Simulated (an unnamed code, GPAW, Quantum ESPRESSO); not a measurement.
# Bilayer T-SnS2: surface electronic structure, part 5 of 9

Aim: the bands that angle-resolved photoemission would see on bilayer T-SnS2, and the vacuum level.

unnamed code, Quantum ESPRESSO 7.5 and GPAW 26.7.0; DFT, PBEsol, plane-wave PAW, default files, scalar-relativistic (the session's first sound run).

So far, gap on the k-mesh (eV): 1.36 in steps 3, 4, 5 and 6.

### Step 8. Projected DOS and spectra

Level of this step: DFT, PBEsol, plane waves, ultrasoft GBRV pseudopotentials, scalar-relativistic (Quantum ESPRESSO).

projwfc.x splits the states by atom and shell, which the spectra need, since each shell has its own cross section.

projwfc.in

```
&projwfc
  prefix = 'pes'
  outdir = './tmp'
  filpdos = 'pes'
  ngauss = 0
  degauss = 0.00882
  DeltaE = 0.05
  Emin = -29.48
  Emax = 12.52
/
```

Run with:

```
$ OMP_NUM_THREADS=1 mpirun -n 4 projwfc.x -in projwfc.in > projwfc.out
```

Output:

```text
[banner, memory and clock lines left out]
Program PROJWFC v.7.5 starts

          URL

     ./tmp/pes.save/

     IMPORTANT: XC functional enforced from input :
     Exchange-correlation= PBESOL
                           (   1   4  10   8   0   0   0)
     Any further DFT definition will be discarded
     Please, verify this is what you really want

     negative rho (up, down):  5.174E-05 0.000E+00

     Gaussian broadening (read from input): ngauss,degauss=   0    0.008820

     Calling projwave ....
     one sub-group per band group will be used

     linear algebra parallelized on   4 procs

  Problem Sizes
  natomwfc =           34
  nx       =           17
  nbnd     =           35
  nkstot   =           19
  npwx     =         2024
  nkb      =          108

     Atomic states used for projection
     (read from pseudopotential files):

     state #   1: atom   1 (S  ), wfc  1 (l=0 m= 1)
     state #   2: atom   1 (S  ), wfc  2 (l=1 m= 1)
     state #   3: atom   1 (S  ), wfc  2 (l=1 m= 2)
     state #   4: atom   1 (S  ), wfc  2 (l=1 m= 3)
     state #   5: atom   2 (Sn ), wfc  1 (l=2 m= 1)
     state #   6: atom   2 (Sn ), wfc  1 (l=2 m= 2)
     state #   7: atom   2 (Sn ), wfc  1 (l=2 m= 3)
     state #   8: atom   2 (Sn ), wfc  1 (l=2 m= 4)
     state #   9: atom   2 (Sn ), wfc  1 (l=2 m= 5)
     state #  10: atom   2 (Sn ), wfc  2 (l=0 m= 1)
     state #  11: atom   2 (Sn ), wfc  3 (l=1 m= 1)
     state #  12: atom   2 (Sn ), wfc  3 (l=1 m= 2)
     state #  13: atom   2 (Sn ), wfc  3 (l=1 m= 3)
     state #  14: atom   3 (S  ), wfc  1 (l=0 m= 1)
     state #  15: atom   3 (S  ), wfc  2 (l=1 m= 1)
     state #  16: atom   3 (S  ), wfc  2 (l=1 m= 2)
     state #  17: atom   3 (S  ), wfc  2 (l=1 m= 3)
     state #  18: atom   4 (S  ), wfc  1 (l=0 m= 1)
     state #  19: atom   4 (S  ), wfc  2 (l=1 m= 1)
     state #  20: atom   4 (S  ), wfc  2 (l=1 m= 2)
     state #  21: atom   4 (S  ), wfc  2 (l=1 m= 3)
     state #  22: atom   5 (Sn ), wfc  1 (l=2 m= 1)
     state #  23: atom   5 (Sn ), wfc  1 (l=2 m= 2)
     state #  24: atom   5 (Sn ), wfc  1 (l=2 m= 3)
     state #  25: atom   5 (Sn ), wfc  1 (l=2 m= 4)
     state #  26: atom   5 (Sn ), wfc  1 (l=2 m= 5)
     state #  27: atom   5 (Sn ), wfc  2 (l=0 m= 1)
     state #  28: atom   5 (Sn ), wfc  3 (l=1 m= 1)
     state #  29: atom   5 (Sn ), wfc  3 (l=1 m= 2)
     state #  30: atom   5 (Sn ), wfc  3 (l=1 m= 3)
     state #  31: atom   6 (S  ), wfc  1 (l=0 m= 1)
     state #  32: atom   6 (S  ), wfc  2 (l=1 m= 1)
     state #  33: atom   6 (S  ), wfc  2 (l=1 m= 2)
     state #  34: atom   6 (S  ), wfc  2 (l=1 m= 3)

 k =   0.0000000000  0.0000000000  0.0000000000
==== e(   1) =   -21.00750 eV ====
     psi = 0.409*[#   8]+0.409*[#   9]+0.089*[#   6]+0.089*[#   7]+0.001*[#   3]
          +0.001*[#   4]+0.001*[#  16]+0.001*[#  17]
    |psi|^2 = 1.000
==== e(   2) =   -21.00750 eV ====
     psi = 0.409*[#   8]+0.409*[#   9]+0.089*[#   6]+0.089*[#   7]+0.001*[#   3]
          +0.001*[#   4]+0.001*[#  16]+0.001*[#  17]
    |psi|^2 = 1.000
==== e(   3) =   -20.97328 eV ====
     psi = 0.411*[#  25]+0.411*[#  26]+0.087*[#  23]+0.087*[#  24]+0.001*[#  20]
          +0.001*[#  21]+0.001*[#  33]+0.001*[#  34]
    |psi|^2 = 1.000
==== e(   4) =   -20.97328 eV ====
     psi = 0.411*[#  25]+0.411*[#  26]+0.087*[#  23]+0.087*[#  24]+0.001*[#  20]
          +0.001*[#  21]+0.001*[#  33]+0.001*[#  34]
    |psi|^2 = 1.000
==== e(   5) =   -20.95886 eV ====
     psi = 0.997*[#   5]+0.001*[#   2]+0.001*[#  15]
    |psi|^2 = 1.000
==== e(   6) =   -20.92977 eV ====
     psi = 0.410*[#   6]+0.410*[#   7]+0.089*[#   8]+0.089*[#   9]
    |psi|^2 = 1.000
==== e(   7) =   -20.92977 eV ====
     psi = 0.410*[#   6]+0.410*[#   7]+0.089*[#   8]+0.089*[#   9]
    |psi|^2 = 1.000
==== e(   8) =   -20.92383 eV ====
     psi = 0.997*[#  22]+0.001*[#  19]+0.001*[#  32]
    |psi|^2 = 1.000
==== e(   9) =   -20.89483 eV ====
     psi = 0.412*[#  23]+0.412*[#  24]+0.087*[#  25]+0.087*[#  26]
    |psi|^2 = 1.000
==== e(  10) =   -20.89483 eV ====
     psi = 0.412*[#  23]+0.412*[#  24]+0.087*[#  25]+0.087*[#  26]
    |psi|^2 = 1.000
==== e(  11) =   -14.03201 eV ====
     psi = 0.219*[#  14]+0.192*[#  10]+0.164*[#   1]+0.155*[#  18]+0.128*[#  27]
          +0.104*[#  31]+0.014*[#   2]+0.009*[#  32]+0.007*[#  15]+0.003*[#  19]
          +0.001*[#  28]+0.001*[#  11]
    |psi|^2 = 0.997
==== e(  12) =   -13.87237 eV ====
     psi = 0.195*[#  31]+0.192*[#  27]+0.170*[#  18]+0.137*[#   1]+0.128*[#  10]
          +0.105*[#  14]+0.024*[#  19]+0.020*[#  15]+0.015*[#  32]+0.010*[#   2]

    |psi|^2 = 0.997
==== e(  13) =   -12.25820 eV ====
     psi = 0.226*[#   1]+0.190*[#  31]+0.183*[#  14]+0.146*[#  18]+0.135*[#  11]
          +0.111*[#  28]+0.003*[#  19]+0.002*[#  15]+0.002*[#  27]+0.001*[#  10]

    |psi|^2 = 0.999
==== e(  14) =   -11.94821 eV ====
     psi = 0.216*[#  18]+0.200*[#  31]+0.180*[#  14]+0.161*[#   1]+0.130*[#  28]
          +0.105*[#  11]+0.003*[#  15]+0.003*[#  19]
    |psi|^2 = 0.999
==== e(  15) =    -5.73090 eV ====
     psi = 0.186*[#  15]+0.178*[#  19]+0.106*[#  10]+0.100*[#  27]+0.095*[#   2]
          +0.088*[#  32]+0.073*[#   1]+0.068*[#  31]+0.050*[#  14]+0.046*[#  18]

    |psi|^2 = 0.994
==== e(  16) =    -4.95679 eV ====
     psi = 0.151*[#  32]+0.145*[#   2]+0.119*[#  27]+0.114*[#  10]+0.091*[#  18]
          +0.088*[#  14]+0.074*[#  31]+0.073*[#  19]+0.070*[#   1]+0.065*[#  15]

    |psi|^2 = 0.992
[...]
psi = 0.250*[#   2]+0.248*[#  32]+0.232*[#  15]+0.223*[#  19]+0.008*[#  28]
          +0.007*[#  11]+0.006*[#  31]+0.006*[#   1]+0.005*[#  10]+0.005*[#  27]
          +0.002*[#  14]+0.002*[#  18]
[...]
psi = 0.182*[#  16]+0.182*[#  17]+0.120*[#  20]+0.120*[#  21]+0.087*[#   3]
          +0.087*[#   4]+0.047*[#  12]+0.047*[#  13]+0.037*[#  33]+0.037*[#  34]
          +0.024*[#  29]+0.024*[#  30]
[...]
psi = 0.182*[#  16]+0.182*[#  17]+0.120*[#  20]+0.120*[#  21]+0.087*[#   3]
          +0.087*[#   4]+0.047*[#  12]+0.047*[#  13]+0.037*[#  33]+0.037*[#  34]
          +0.024*[#  29]+0.024*[#  30]
[...]
psi = 0.145*[#  33]+0.145*[#  34]+0.122*[#  20]+0.122*[#  21]+0.093*[#   3]
          +0.093*[#   4]+0.058*[#  16]+0.058*[#  17]+0.051*[#  29]+0.051*[#  30]
          +0.027*[#  12]+0.027*[#  13]
[...]
psi = 0.145*[#  33]+0.145*[#  34]+0.122*[#  20]+0.122*[#  21]+0.093*[#   3]
          +0.093*[#   4]+0.058*[#  16]+0.058*[#  17]+0.051*[#  29]+0.051*[#  30]
          +0.027*[#  12]+0.027*[#  13]
[...]
psi = 0.252*[#   2]+0.251*[#  32]+0.208*[#  19]+0.199*[#  15]+0.020*[#  14]
[...]
+0.015*[#  33]+0.015*[#  34]+0.015*[#   1]
[...]
+0.004*[#  12]+0.004*[#  13]+0.003*[#  14]+0.002*[#  28]
[...]
+0.003*[#  29]+0.003*[#  30]+0.002*[#  27]+0.001*[#  10]
[...]
+0.002*[#  11]+0.002*[#  14]+0.002*[#  10]
[...]
+0.001*[#  28]+0.001*[#  14]+0.001*[#  18]
[...]
k =   0.0000000000  0.1924500897  0.0000000000
[...]
+0.001*[#   4]+0.001*[#  16]+0.001*[#  17]
[...]
+0.001*[#  21]+0.001*[#  33]+0.001*[#  34]
[...]
psi = 0.345*[#   6]+0.345*[#   7]+0.154*[#   8]+0.154*[#   9]
[...]
psi = 0.349*[#  23]+0.349*[#  24]+0.151*[#  25]+0.151*[#  26]
[...]
+0.086*[#  11]+0.003*[#  15]+0.002*[#  19]
[...]
+0.008*[#   1]+0.006*[#  31]+0.004*[#  18]+0.002*[#  14]
[...]
+0.004*[#  29]+0.004*[#  30]+0.003*[#  12]+0.003*[#  13]
[...]
+0.003*[#  27]+0.002*[#  29]+0.002*[#  30]+0.002*[#  15]
[...]
+0.002*[#  29]+0.002*[#  30]+0.002*[#  12]+0.002*[#  13]
[...]
+0.005*[#  28]+0.004*[#  11]+0.004*[#  14]+0.002*[#  31]
[...]
+0.005*[#  14]+0.006*[#  28]+0.005*[#  18]+0.003*[#   1]
[...]
+0.003*[#  33]+0.003*[#  34]+0.001*[#  20]+0.001*[#  21]
[...]
k =   0.0000000000  0.2886751346  0.0000000000
[...]
psi = 0.259*[#   8]+0.259*[#   9]+0.241*[#   6]+0.241*[#   7]
[...]
psi = 0.254*[#  25]+0.254*[#  26]+0.246*[#  23]+0.246*[#  24]
[...]
+0.002*[#  14]
[...]
k =   0.0000000000  0.3849001794  0.0000000000
[...]
psi = 0.363*[#   8]+0.363*[#   9]+0.137*[#   6]+0.137*[#   7]
[...]
psi = 0.360*[#  25]+0.360*[#  26]+0.140*[#  23]+0.140*[#  24]
[...]
+0.002*[#  10]
[...]
k =   0.0000000000  0.4811252243  0.0000000000
[...]
psi = 0.414*[#   8]+0.414*[#   9]+0.086*[#   6]+0.086*[#   7]
[...]
psi = 0.412*[#  25]+0.412*[#  26]+0.088*[#  23]+0.088*[#  24]
[...]
+0.001*[#  13]
[...]
k =   0.0000000000 -0.5773502691  0.0000000000
[...]
psi = 0.428*[#   8]+0.428*[#   9]+0.072*[#   6]+0.072*[#   7]
[...]
psi = 0.426*[#  25]+0.426*[#  26]+0.074*[#  23]+0.074*[#  24]
[...]
+0.001*[#  17]
[...]
+0.001*[#  27]
[...]
+0.001*[#   1]
[...]
+0.003*[#  14]
[...]
k =   0.0833333333  0.1443375673  0.0000000000
[...]
+0.001*[#  14]
[...]
+0.001*[#  31]
[...]
psi = 0.957*[#   5]+0.020*[#   6]+0.020*[#   7]
[...]
psi = 0.368*[#   6]+0.368*[#   7]+0.131*[#   8]+0.131*[#   9]
[...]
psi = 0.957*[#  22]+0.019*[#  23]+0.019*[#  24]
[...]
psi = 0.371*[#  23]+0.371*[#  24]+0.129*[#  25]+0.129*[#  26]
[...]
+0.002*[#  31]
[...]
+0.001*[#  28]
[...]
+0.002*[#  18]
[...]
+0.001*[#  27]
[...]
+0.006*[#  28]
[...]
+0.001*[#  10]
[...]
k =   0.0833333333  0.2405626121  0.0000000000
[...]
+0.003*[#  18]
[...]
+0.002*[#   1]
[...]
k =   0.0833333333  0.3367876570  0.0000000000
[...]
psi = 0
[... cut ...]
 =   -20.89834 eV ====
[...]
+0.002*[#  29]+0.002*[#  30]
[...]
+0.006*[#   1]+0.006*[#  31]+0.002*[#  10]
[...]
+0.013*[#   1]+0.013*[#  18]
[...]
+0.003*[#  13]+0.002*[#  14]+0.002*[#  10]
[...]
+0.002*[#  12]+0.002*[#  13]
[...]
+0.002*[#   1]+0.002*[#  11]
[...]
+0.003*[#  31]
[...]
+0.002*[#  15]+0.002*[#  27]
[...]
+0.001*[#  10]
[...]
+0.002*[#   1]+0.001*[#  18]+0.001*[#  27]
[...]
+0.004*[#   1]+0.003*[#  18]
[...]
k =   0.0833333333  0.5292377467  0.0000000000
[...]
+0.001*[#   3]+0.001*[#   4]+0.001*[#  16]+0.001*[#  17]
[...]
+0.001*[#  20]+0.001*[#  21]+0.001*[#  33]+0.001*[#  34]
[...]
+0.001*[#   4]
[...]
+0.002*[#   2]+0.001*[#  33]+0.001*[#  34]
[...]
+0.002*[#   9]+0.001*[#  23]+0.001*[#  24]+0.001*[#  32]
[...]
+0.001*[#   3]+0.001*[#   4]+0.001*[#   8]+0.001*[#   9]
[...]
+0.011*[#   2]+0.003*[#  32]+0.001*[#  19]
[...]
+0.013*[#   1]+0.005*[#  18]+0.002*[#  10]
[...]
+0.013*[#  31]+0.007*[#  14]+0.001*[#  10]+0.001*[#  27]
[...]
+0.003*[#  14]+0.003*[#  11]+0.002*[#  18]
[...]
+0.001*[#  28]
[...]
+0.011*[#  14]+0.010*[#  18]+0.004*[#  10]+0.002*[#  27]
    |psi|^2 = 0.993
==== e(  22) =    -2.41142 eV ====
     psi = 0.148*[#  19]+0.145*[#   2]+0.111*[#  32]+0.074*[#  15]+0.060*[#  28]
[...]
+0.019*[#  18]+0.019*[#  31]+0.002*[#  10]
    |psi|^2 = 0.993
==== e(  23) =    -1.09095 eV ====
     psi = 0.192*[#   2]+0.157*[#  15]+0.109*[#  33]+0.109*[#  34]+0.098*[#  19]
[...]
+0.001*[#  12]+0.001*[#  13]
    |psi|^2 = 0.989
==== e(  24) =    -0.86802 eV ====
     psi = 0.279*[#  32]+0.104*[#  19]+0.086*[#  20]+0.086*[#  21]+0.081*[#  16]
[...]
+0.027*[#  34]+0.012*[#  15]+0.004*[#  10]+0.001*[#  31]
    |psi|^2 = 0.989
==== e(  25) =    -0.72652 eV ====
     psi = 0.154*[#   3]+0.154*[#   4]+0.108*[#  16]+0.108*[#  17]+0.094*[#  15]
[...]
+0.004*[#  18]+0.002*[#  10]+0.001*[#   6]+0.001*[#   7]
    |psi|^2 = 0.987
==== e(  26) =    -0.51926 eV ====
     psi = 0.194*[#   2]+0.135*[#  15]+0.119*[#  33]+0.119*[#  34]+0.105*[#  20]
[...]
+0.008*[#   3]+0.008*[#   4]+0.005*[#  27]+0.002*[#  14]+0.002*[#  18]
          +0.001*[#  23]+0.001*[#  24]
    |psi|^2 = 0.988
==== e(  27) =     1.50608 eV ====
     psi = 0.245*[#  10]+0.116*[#  27]+0.081*[#  16]+0.081*[#  17]+0.080*[#   3]
          +0.080*[#   4]+0.035*[#  32]+0.032*[#  20]+0.032*[#  21]+0.031*[#  19]
          +0.030*[#  33]+0.030*[#  34]+0.016*[#   2]+0.009*[#  15]+0.008*[#  14]
          +0.005*[#  12]+0.005*[#  13]+0.003*[#  29]+0.003*[#  30]+0.002*[#  31]
          +0.001*[#   1]
    |psi|^2 = 0.925
==== e(  28) =     1.76818 eV ====
     psi = 0.243*[#  27]+0.118*[#  10]+0.082*[#  33]+0.082*[#  34]+0.075*[#  20]
          +0.075*[#  21]+0.035*[#   3]+0.035*[#   4]+0.033*[#  16]+0.033*[#  17]
          +0.032*[#  15]+0.020*[#   2]+0.016*[#  19]+0.011*[#  32]+0.005*[#  18]
          +0.003*[#  29]+0.003*[#  30]+0.003*[#   1]+0.003*[#  12]+0.003*[#  13]
          +0.002*[#  31]
    |psi|^2 = 0.913
==== e(  29) =     4.68936 eV ====
     psi = 0.126*[#  28]+0.082*[#  12]+0.082*[#  13]+0.071*[#  29]+0.071*[#  30]
          +0.068*[#  11]+0.056*[#   2]+0.044*[#  15]+0.041*[#  32]+0.036*[#  19]
          +0.028*[#  18]+0.027*[#  14]+0.
```

Numbers from this step:

| Quantity | Value |
| --- | --- |
| gap from the DOS mesh | 1.357 eV |
| share of occupied states in no projected shell | 0.0047 of the occupied states in the window |

Maxima picked by a test of local sharpness, so broad peaks and shoulders can be missing; peaks within 0.45 eV of a curve's cut are left out. Valence peaks, by row:

```csv
photon energy (eV),binding energy (eV),height (% of the maximum within 13 eV),main shell,its share (%)
21.2,6.819,11.83,S 3p,97.28
21.2,5.569,10.81,S 3p,94.62
21.2,4.169,33.35,S 3p,78.77
21.2,2.369,59.47,S 3p,85.25
21.2,0.4188,100,S 3p,98.46
60,20.77,2752,Sn 4d,99.97
60,11.32,65.91,S 3s,66.04
60,6.819,23.97,S 3p,43.72
60,5.669,21.93,S 3p,42.02
60,4.169,33.05,S 3p,71.62
60,2.369,56.09,S 3p,82.89
60,0.4188,100,S 3p,89.1
1487,20.77,1090,Sn 4d,99.88
1487,11.32,100,S 3s,84.92
1487,6.769,32.42,Sn 5s,51.46
1487,5.719,27.73,S 3s,36.84
1487,4.219,30.1,S 3p,43.28
1487,2.419,44.39,S 3p,56.62
1487,0.4188,57.49,S 3p,85.65
2150,20.77,908.7,Sn 4d,99.86
2150,11.32,100,S 3s,85.46
2150,6.819,33.73,Sn 5s,59.58
2150,5.719,28,Sn 5s,41.45
2150,4.219,27.48,Sn 5p,36.51
2150,2.419,38.64,S 3p,46.92
2150,0.4688,43.61,S 3p,81.21
9252,20.77,286.3,Sn 4d,99.57
9252,11.32,100,S 3s,86.05
9252,6.819,56.77,Sn 5s,83.78
9252,4.319,23.75,Sn 5p,51.21
9252,2.469,28.66,Sn 5p,55.16
```

Spectra as before, but with a recipe of its own (widths, and in some runs the light), which changes peak heights and what is resolved: Gaussian 0.35 eV, Lorentzian 0.2 eV plus 0.05 times the binding energy, unpolarised light, analyser at 60°, emission 0° from the normal, Fermi edge at 77 K; some photon energies differ too.

(Part 5 of 9 ends here.)

[Logs are printed without paths, hosts, clocks, repeated set-up lines and the standing remarks that a program may print on its own settings, such as how far it seeks lower states.]

[Hosts, paths, dates, database ids (printed as entryN), source tags and the programs' standing remarks are cut or masked in the printed files.]

[Maps of the electrostatic potential energy from the unnamed code leave out the sawtooth potential of an applied field or a dipole correction, so their vacuum need not be flat; work functions include it.]
